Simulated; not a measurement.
# How many bands does the GW gap of HfNCl (layers cut from the bulk crystal) need?

Aim: see how the G0W0 gap of HfNCl (layers cut from the bulk crystal) on PBE moves with empty bands and screening cutoff, and what each rung costs.

Program: an electronic-structure code. Level of theory: G0W0 on PBE, plane waves, PAW; PAW set soft_1. Results are calculated unless marked as measured.

## Step 1: The starting structure

The cell holds 6 atoms: 2 Cl, 2 Hf and 2 N. Its edges and angles: a = 3.575 Å, b = 3.575 Å, c = 35.700 Å, α = 90.0°, β = 90.0°, γ = 120.0°. It derives from HfNCl. Vacuum lies along c.

The structure was relaxed with PBE-D3(BJ). The runs that relaxed it are not among those shown. Spin-orbit coupling is left out unless a step names it. The Coulomb interaction is cut off across the vacuum.

## Step 2: 77 empty bands, screening to 19.5 eV

Now the one-shot GW correction: screening in the RPA, then the self-energy of the levels asked for. This step takes PAW set soft_1 files.

The input, input.yaml:

```yaml
crystal:
  lattice:
    - [3.5745666342, 0.0, 0.0]
    - [-1.7872833171, 3.0956655128, 0.0]
    - [0.0, 0.0, 35.7]
  atoms:
    - { symbol: Cl, position: [0.6085988833, 0.3914011167, 0.4126051116] }
    - { symbol: Hf, position: [0.9419322167, 0.0580677833, 0.4633982481] }
    - { symbol: "N", position: [0.27526555, 0.72473445, 0.4759285467] }
    - { symbol: "N", position: [0.9419322167, 0.0580677833, 0.5240714533] }
    - { symbol: Hf, position: [0.27526555, 0.72473445, 0.5366017519] }
    - { symbol: Cl, position: [0.6085988833, 0.3914011167, 0.5873948884] }
  periodic: [true, true, false]
kpoints:
  mp_grid: { grid: [6, 6, 1] }
hamiltonian:
  xc: pbe
  pseudopotentials: { kind: paw, paw: { folder: soft_1 } }
scf:
  occupations: { method: fixed }
gw:
  n_empty_bands: 77
  ecut_chi: 19.5
  qp_bands: [v2, c2]
  qp_kpoints: band_edges
  screening: { model: contour_deformation }
```

Run with:

```sh
> dft run input.yaml --threads 4 --pin off --max-ram 17510MiB --backend cpu --events-out ev --progress --plain --runs-dir out
```

Numbers of over 12 decimals in the logs are rounded to 6 here.

The log of the run:

```text
Engine: dft, aarch64-unknown-linux-gnu
Pseudopotentials: kind: paw
Pseudopotential: Cl, paw, valence charge 7, recommended cutoff 420 eV (normal), soft_1/Cl.paw
Pseudopotential: Hf, paw, valence charge 26, recommended cutoff 420 eV (normal), soft_1/Hf.paw
Pseudopotential: N, paw, valence charge 5, recommended cutoff 420 eV (normal), soft_1/N.paw
Functional definition: PBE
  parameter kappa = 0.804
  parameter beta = 0.066725
  exchange = pbe_x(kappa = kappa, mu = beta*pi^2/3)
  correlation = pbe_c(beta = beta)
Crystal: 6 atoms, lattice volume = 395.044 Å³
Basis set: ecut = 420 eV, 7613 PW (Γ)
Bands: 46, of which v1, the nominal top of the filled ones, is band 38 counted from 1 (37 counted from 0)
Symmetry: 12 space group operations
Space group: P-3m1 (ITA 164), of the structure as read, at distance tolerance 7.3e-5 Å
k-points: 7 of 36
Non-local potential: Cl, projectors of the file, l = 0: 2, l = 1: 2, l = 2: 1
Non-local potential: Hf, projectors of the file, l = 0: 3, l = 1: 2, l = 2: 2, l = 3: 3
Non-local potential: N, projectors of the file, l = 0: 2, l = 1: 2, l = 2: 1
PAW form: soft (Blöchl's): semilocal exchange-correlation on the pseudo side does not see the compensation charge
PAW one-centre angular grid: Cl, 110 points (default); XC on 64 Gauss nodes
PAW one-centre angular grid: Hf, 590 points (default); XC on 64 Gauss nodes
PAW one-centre angular grid: N, 110 points (default); XC on 64 Gauss nodes
Initial density: superposition of atomic densities (neutral atoms: chi_scale 0, normalization atom)
Initial wavefunctions: pseudopotential atomic-orbital guess
Functional: x = pbe(κ = 0.804, μ = 0.219515), c = pbe(β = 0.066725)
SCF iter   1: F=—  HF=-34389.671018 eV  |F-HF|=—  |Δ(HF+E_count)|=         —  Δρ=7.15e-2  dr2=2.80e1  ethr=3.10e-3  ⟨swp⟩=6.7  Hψ=1547  notcnv=0  defer=41
preconditioner: auto → Resta (q_TF=auto, 2.073 Å⁻¹)  ε∞=1.9  [insulator: Δε(μ)=2.886 eV  Ē_g=16.730 eV  n_scr=52 (ndim 8)  ℏωp=15.9 eV  f_vac=0.739  ε∞_Penn≈1.9  vacuum switching on, ρ_ref=2.0e-2 e/Å³]
SCF iter   2: F=—  HF=-34383.666235 eV  |F-HF|=—  |Δ(HF+E_count)|=    6.00e0  Δρ=4.18e-2  dr2=6.17e0  ethr=3.10e-3  ⟨swp⟩=5.0  Hψ=934  notcnv=0  defer=42
SCF iter   3: F=—  HF=-34382.369668 eV  |F-HF|=—  |Δ(HF+E_count)|=    1.30e0  Δρ=1.14e-2  dr2=3.89e-1  ethr=3.10e-3  ⟨swp⟩=3.9  Hψ=790  notcnv=0  defer=42
SCF iter   4: F=—  HF=-34382.349656 eV  |F-HF|=—  |Δ(HF+E_count)|=   2.00e-2  Δρ=3.59e-3  dr2=1.00e-1  ethr=5.12e-4  ⟨swp⟩=4.0  Hψ=707  notcnv=0  defer=42
SCF iter   5: F=—  HF=-34382.334797 eV  |F-HF|=—  |Δ(HF+E_count)|=   1.49e-2  Δρ=1.11e-3  dr2=7.31e-3  ethr=1.32e-4  ⟨swp⟩=4.4  Hψ=614  notcnv=0  defer=42
SCF iter   6: F=—  HF=-34382.333265 eV  |F-HF|=—  |Δ(HF+E_count)|=   1.53e-3  Δρ=4.22e-4  dr2=5.33e-4  ethr=9.62e-6  ⟨swp⟩=3.7  Hψ=785  notcnv=0  defer=42
SCF iter   7: F=—  HF=-34382.333357 eV  |F-HF|=—  |Δ(HF+E_count)|=   9.28e-5  Δρ=2.43e-4  dr2=3.34e-4  ethr=7.01e-7  ⟨swp⟩=3.0  Hψ=722  notcnv=0  defer=42
SCF iter   8: F=—  HF=-34382.333238 eV  |F-HF|=—  |Δ(HF+E_count)|=   1.19e-4  Δρ=6.02e-5  dr2=8.81e-6  ethr=4.40e-7  ⟨swp⟩=2.7  Hψ=613  notcnv=0  defer=42
SCF iter   9: F=—  HF=-34382.333239 eV  |F-HF|=—  |Δ(HF+E_count)|=   6.90e-7  Δρ=1.92e-5  dr2=9.46e-7  ethr=1.16e-8  ⟨swp⟩=3.9  Hψ=859  notcnv=0  defer=42
SCF iter  10: F=-34382.333239 eV  HF=-34382.333239 eV  |F-HF|=3.43e-8  |Δ(HF+E_count)|=   2.71e-7  Δρ=4.96e-6  dr2=6.43e-8  ethr=1.32e-10  ⟨swp⟩=21.3  Hψ=2469  notcnv=0
SCF 1 converged in 10 iterations: F = -34382.333239 eV  dr2 = 6.43e-8
  greatest PAW one-centre occupation: 0.999 electrons in one spin orbital (limit 2), on the Hf atom at site 4 (counted from 0), in its partial waves of l = 0
NSCF: frozen V_eff on 7 k-points
G₀W₀ screening: q 1/7
[... further progress lines ...]
SCF converged after 10 iterations
Free energy (F): -34382.333239 eV
Harris-Foulkes:  -34382.333239 eV  (|F-HF|=3.43e-8)
Internal energy: -34382.333239 eV  (E = F + TS)
E sigma→0 (E₀):  -34382.333239 eV
Fermi energy:    -6.706743 eV
--- Per-component energies (eV) ---
  E_band       = -1586.208971
  E_kinetic    = 1377.308577
  E_local      = -338379.101887  (includes V_loc(G=0)·N_el)
  E_nonlocal   = 256.054552
  E_hartree    = 168111.060320
  E_xc         = -867.722647
  E_vxc        = -894.477669  (∫ρ·V_xc dr)
  E_paw        = -16971.248340  (= ΣΔE_a)
  E_vpaw       = -168.099965  (= ΣTr[D̂ρ^β])
  E_aug_tail   = 0.002032  (compensation charges beyond the density's cutoff)
  E_ewald      = 152091.314154
  E_smearing   = -0.000000  (= −TS)
  E_closure    = -0.000000  (closes the sum)
  Σ components = -34382.333239   (vs F -34382.333239, Δ=0.00e0)
--- Band table (eV; the first three rows and the last of 7) ---
  k-point 0: bands = [... 34 lower, -7.9931, -7.9463, -7.9463, -6.7067, -3.1974, -3.1974, -2.7174, -2.0833, ... 4 higher]
  k-point 1: bands = [... 34 lower, -8.3624, -8.3297, -7.9855, -6.8453, -3.0338, -3.0185, -2.4751, -1.8678, ... 4 higher]
  k-point 2: bands = [... 34 lower, -8.6345, -8.1818, -7.8216, -7.2130, -2.6826, -2.6551, -2.0884, -1.4986, ... 4 higher]
  k-point 6: bands = [... 34 lower, -8.8953, -7.9924, -7.9924, -6.8753, -4.3360, -3.1445, -1.3778, -1.3778, ... 4 higher]
  ° read free of the cell's end (the report's vacuum.weakly_bound_levels)
--- G₀W₀: contour deformation, 6 samples at zero and on the imaginary axis and 2 off it, 36 q-points, 77 empty bands' worth ---
  eigenvalues of the whole cell's RPA ε∞ on this k-mesh (on a slab, of 1 + 4πα/V) = 1.1951, 2.2136, 2.2136; static W/v taken at q = 0 is 0.604564
  gw.qp_kpoints: band_edges: 7 of 7 stored k-points solved, in 1 pass; an edge of the gap read off the rows below is read off those points alone
    ik  band        ε_KS         Σx   Σc(E_QP)       V_xc       Z   E_QP_lin       E_QP  E_QP is
     0    37     -7.9463   -21.7507     3.2364   -17.7788  0.7990    -8.6903    -8.6818  root
     0    38     -6.7067   -20.9111     2.8769   -17.9002  0.8044    -6.8409    -6.8407  root
     0    39     -3.1974   -11.0325    -3.8096   -16.6016  0.8110    -1.3880    -1.4379  root
     0    40     -3.1974   -11.0325    -3.8096   -16.6016  0.8110    -1.3880    -1.4379  root
     1    37     -7.9855   -21.6161     3.2370   -17.7479  0.7972    -8.6228    -8.6167  root
     1    38     -6.8453   -21.1941     2.9512   -18.0697  0.8028    -7.0187    -7.0184  root
     1    39     -3.0338   -11.0316    -3.5858   -16.2943  0.8138    -1.3135    -1.3569  root
     1    40     -3.0185   -11.4412    -3.7581   -16.9657  0.8098    -1.2005    -1.2522  root
     2    37     -7.8216   -21.9173     3.3160   -18.3495  0.7942    -8.0742    -8.0733  root
     2    38     -7.2130   -21.4142     3.1433   -18.0484  0.7985    -7.4362    -7.4356  root
     2    39     -2.6826   -11.2100    -3.5403   -16.4165  0.8109    -0.9701    -1.0164  root
     2    40     -2.6551   -11.8560    -3.8034   -17.4543  0.8062    -0.8014    -0.8602  root
     3    37     -7.3477   -22.4487     3.3407   -19.0272  0.7973    -7.4286    -7.4285  root
     3    38     -7.2298   -21.8065     3.2859   -18.3267  0.7970    -7.4242    -7.4237  root
     3    39     -3.1255   -10.5978    -3.4585   -15.6231  0.8155    -1.5219    -1.5588  root
     3    40     -2.3892   -11.9453    -3.9928   -17.7561  0.8008    -0.5006    -0.5713  root
     4    37     -8.1033   -21.4147     3.3353   -17.7813  0.7907    -8.4028    -8.4014  root
     4    38     -7.1314   -21.4015     3.0877   -18.0905  0.7997    -7.3554    -7.3548  root
     4    39     -3.0188   -11.4857    -3.6316   -16.8145  0.8110    -1.2750    -1.3216  root
     4    40     -2.5132   -11.7470    -3.6097   -17.1100  0.8078    -0.7059    -0.7598  root
     5    37     -7.5467   -21.6458     3.2893   -18.1383  0.7945    -7.7655    -7.7648  root
     5    38     -7.1452   -22.2400     3.2983   -18.8207  0.7993    -7.2664    -7.2662  root
     5    39     -3.6700   -11.4343    -3.3031   -16.3091  0.8168    -2.0644    -2.0983  root
     5    40     -2.5662   -11.3758    -3.7096   -16.7936  0.8083    -0.8066    -0.8580  root
     6    37     -7.9924   -21.6172     3.4161   -17.9082  0.7887    -8.2867    -8.2853  root
     6    38     -6.8753   -22.3422     3.3078   -18.9496  0.8022    -6.9602    -6.9601  root
     6    39     -4.3360   -11.7482    -3.0266   -16.2631  0.8209    -2.8210    -2.8477  root
     6    40     -3.1445   -11.1111    -3.6228   -16.3974  0.8137    -1.4368    -1.4809  root
```

Run time: 29 s. Hardware: 4 threads of Arm Neoverse V2, shared host; peak memory 0.87 GiB; 1.8 min of CPU time.

In the SCF lines HF is the Harris–Foulkes energy and dr2 the Hartree energy of the density residual, in eV; the loop may stop once dr2 is under the threshold and the program's other checks hold. Hψ counts applications of the Hamiltonian.

This step gave:

| Quantity | Value |
| --- | --- |
| bands summed | 115 |
| plane waves in the screening matrix | 91 |
| q-points in the mesh | 36 |
| G0W0 gap on the mesh | 3.993 eV |
| k of the valence top | 0, 0, 0 |
| k of the conduction bottom | 0.3333, 0.3333, 0 |
| starting gap on the mesh | 2.371 eV |
| Z at the valence top | 0.8044 |
| Z at the conduction bottom | 0.8209 |
| least direct G0W0 gap on the computed points | 4.112 eV |

The gap on the mesh goes from 2.37 eV to 3.99 eV, a correction of +1.62 eV. Between the two edge states, bare exchange in place of the xc potential would open the gap by 7.53 eV, and correlation takes back 5.90 eV.

## Step 3: 218 empty bands, screening to 39 eV

Bands and screening cutoff are moved together, since each hides the error of the other.

Changes to input.yaml since step 2:

```diff
@@ -21,4 +21,4 @@
 gw:
-  n_empty_bands: 77
-  ecut_chi: 19.5
+  n_empty_bands: 218
+  ecut_chi: 39.0
   qp_bands: [v2, c2]
```

The log of the run:

```text
[...]
Crystal: 6 atoms, lattice volume = 395.044 Å³
Basis set: ecut = 420 eV, 7613 PW (Γ)
Bands: 46, of which v1, the nominal top of the filled ones, is band 38 counted from 1 (37 counted from 0)
Symmetry: 12 space group operations
[...]
k-points: 7 of 36
[...]
SCF iter   1: F=—  HF=-34389.671018 eV  |F-HF|=—  |Δ(HF+E_count)|=         —  Δρ=7.15e-2  dr2=2.80e1  ethr=3.10e-3  ⟨swp⟩=6.7  Hψ=1547  notcnv=0  defer=41
[...]
SCF iter  10: F=-34382.333239 eV  HF=-34382.333239 eV  |F-HF|=3.43e-8  |Δ(HF+E_count)|=   2.71e-7  Δρ=4.96e-6  dr2=6.43e-8  ethr=1.32e-10  ⟨swp⟩=21.3  Hψ=2469  notcnv=0
SCF 1 converged in 10 iterations: F = -34382.333239 eV  dr2 = 6.43e-8
[...]
NSCF: frozen V_eff on 7 k-points
G₀W₀ screening: q 1/7
[... further progress lines ...]
SCF converged after 10 iterations
Free energy (F): -34382.333239 eV
[...]
Internal energy: -34382.333239 eV  (E = F + TS)
E sigma→0 (E₀):  -34382.333239 eV
Fermi energy:    -6.706743 eV
[...]
--- Band table (eV; the first three rows and the last of 7) ---
  k-point 0: bands = [... 34 lower, -7.9931, -7.9463, -7.9463, -6.7067, -3.1974, -3.1974, -2.7174, -2.0833, ... 4 higher]
  k-point 1: bands = [... 34 lower, -8.3624, -8.3297, -7.9855, -6.8453, -3.0338, -3.0185, -2.4751, -1.8678, ... 4 higher]
  k-point 2: bands = [... 34 lower, -8.6345, -8.1818, -7.8216, -7.2130, -2.6826, -2.6551, -2.0884, -1.4986, ... 4 higher]
  k-point 6: bands = [... 34 lower, -8.8953, -7.9924, -7.9924, -6.8753, -4.3360, -3.1445, -1.3778, -1.3778, ... 4 higher]
  ° read free of the cell's end (the report's vacuum.weakly_bound_levels)
[...]
0    37     -7.9463   -21.7507     3.2126   -17.7788  0.7823    -8.7145    -8.7057  root
     0    38     -6.7067   -20.9111     2.8542   -17.9002  0.7845    -6.8637    -6.8634  root
     0    39     -3.1974   -11.0325    -4.2333   -16.6016  0.8033    -1.8352    -1.8617  root
     0    40     -3.1974   -11.0325    -4.2333   -16.6016  0.8033    -1.8352    -1.8617  root
     1    37     -7.9855   -21.6161     3.2088   -17.7479  0.7802    -8.6515    -8.6449  root
     1    38     -6.8453   -21.1941     2.9138   -18.0697  0.7831    -7.0564    -7.0558  root
     1    39     -3.0338   -11.0316    -3.9518   -16.2943  0.8049    -1.6985    -1.7230  root
     1    40     -3.0185   -11.4412    -4.1696   -16.9657  0.8014    -1.6358    -1.6637  root
[...]
6    37     -7.9924   -21.6172     3.3893   -17.9082  0.7703    -8.3138    -8.3122  root
     6    38     -6.8753   -22.3422     3.3239   -18.9496  0.7808    -6.9441    -6.9440  root
     6    39     -4.3360   -11.7482    -3.2941   -16.2631  0.8100    -3.0984    -3.1152  root
     6    40     -3.1445   -11.1111    -4.0117   -16.3974  0.8048    -1.8462    -1.8698  root
```

The job ended after 62 s (4 threads; peak memory 1.7 GiB; 3.9 min of CPU time).

Numbers from this step:

```
bands summed                                 : 256
plane waves in the screening matrix          : 211
q-points in the mesh                         : 36
G0W0 gap on the mesh                         : 3.748 eV
k of the valence top                         : 0, 0, 0
k of the conduction bottom                   : 0.3333, 0.3333, 0
starting gap on the mesh                     : 2.371 eV
Z at the valence top                         : 0.7845
Z at the conduction bottom                   : 0.8100
least direct G0W0 gap on the computed points : 3.829 eV
```

Against the run with 6×6×1 mesh, 77 empty bands, screening to 19.5 eV, PAW set soft_1 files, the gap moves by −0.24 eV.

## Step 4: 470 empty bands, screening to 65 eV

Changes to input.yaml since step 3:

```diff
@@ -20,5 +20,6 @@
   occupations: { method: fixed }
+  convergence: { dr2_threshold: 1.0e-10 }
 gw:
-  n_empty_bands: 218
-  ecut_chi: 39.0
+  n_empty_bands: 470
+  ecut_chi: 65.0
   qp_bands: [v2, c2]
```

The log of the run:

```text
[...]
Crystal: 6 atoms, lattice volume = 395.044 Å³
Basis set: ecut = 420 eV, 7613 PW (Γ)
Bands: 46, of which v1, the nominal top of the filled ones, is band 38 counted from 1 (37 counted from 0)
Symmetry: 12 space group operations
[...]
k-points: 7 of 36
[...]
1    40     -3.0186   -11.4412    -4.4268   -16.9658  0.7962    -1.9032    -1.9210  root
[...]
6    37     -7.9924   -21.6172     3.1828   -17.9081  0.7634    -8.5231    -8.5186  root
     6    38     -6.8752   -22.3422     3.0980   -18.9495  0.7730    -7.1709    -7.1698  root
     6    39     -4.3359   -11.7482    -3.5112   -16.2631  0.8048    -3.3214    -3.3323  root
     6    40     -3.1445   -11.1111    -4.2444   -16.3975  0.7998    -2.0869    -2.1025  root
[key lines of the parts left out:]
SCF converged after 13 iterations
Free energy (F): -34382.333239 eV
Fermi energy:    -6.706746 eV
```

Elapsed: 3.4 min, on 4 threads; peak memory 3.3 GiB.

Numbers from this step:

```yaml
bands_summed: 508
plane_waves_in_the_screening_matrix: 497
g0w0_gap_on_the_mesh: 3.735 eV
k_of_the_valence_top: 0, 0, 0
k_of_the_conduction_bottom: 0.3333, 0.3333, 0
starting_gap_on_the_mesh: 2.371 eV
least_direct_g0w0_gap_on_the_computed_points: 3.838 eV
```

Against the run with 6×6×1 mesh, 218 empty bands, screening to 39 eV, PAW set soft_1 files, the gap moves by −0.013 eV.

## Step 5: 863 empty bands, screening to 97.5 eV

Changes to input.yaml since step 4:

```diff
@@ -20,6 +20,5 @@
   occupations: { method: fixed }
-  convergence: { dr2_threshold: 1.0e-10 }
 gw:
-  n_empty_bands: 470
-  ecut_chi: 65.0
+  n_empty_bands: 863
+  ecut_chi: 97.5
   qp_bands: [v2, c2]
```

The log of the run:

```text
[...]
Crystal: 6 atoms, lattice volume = 395.044 Å³
Basis set: ecut = 420 eV, 7613 PW (Γ)
Bands: 46, of which v1, the nominal top of the filled ones, is band 38 counted from 1 (37 counted from 0)
Symmetry: 12 space group operations
[...]
k-points: 7 of 36
[...]
1    40     -3.0185   -11.4412    -4.5818   -16.9657  0.7937    -2.0631    -2.0759  root
[...]
6    37     -7.9924   -21.6172     2.9811   -17.9082  0.7594    -8.7293    -8.7203  root
     6    38     -6.8753   -22.3422     2.8589   -18.9496  0.7688    -7.4126    -7.4090  root
     6    39     -4.3360   -11.7482    -3.6705   -16.2631  0.8020    -3.4840    -3.4916  root
     6    40     -3.1445   -11.1111    -4.3916   -16.3974  0.7972    -2.2384    -2.2497  root
[key lines of the parts left out:]
SCF converged after 10 iterations
Free energy (F): -34382.333239 eV
Fermi energy:    -6.706743 eV
```

Wall time 15 min (4 threads); peak memory 7.2 GiB.

Numbers from this step:

```
bands summed                                 : 901
plane waves in the screening matrix          : 831
G0W0 gap on the mesh                         : 3.800 eV
k of the valence top                         : 0, 0, 0
k of the conduction bottom                   : 0.3333, 0.3333, 0
starting gap on the mesh                     : 2.371 eV
least direct G0W0 gap on the computed points : 3.917 eV
```

Against the run with 6×6×1 mesh, 470 empty bands, screening to 65 eV, PAW set soft_1 files, the gap moves by +0.06 eV.

(Part 1 of 2 ends here.)

[Paths, hosts, dates, memory and timing lines, banners, echoed tables and standing remarks are left out of the program output.]

[Logs are printed without paths, hosts, clocks, repeated set-up lines and the standing remarks that a program may print on its own settings, such as how far it seeks lower states.]

[Runs of the session that timed out or met a known fault of the program may be left out.]

[Cells called generated may have been cut or substituted from an entry of the Crystallography Open Database or the Materials Project.]

[Hosts, paths, dates, database ids (printed as entryN), source tags and the programs' standing remarks are cut or masked in the printed files.]
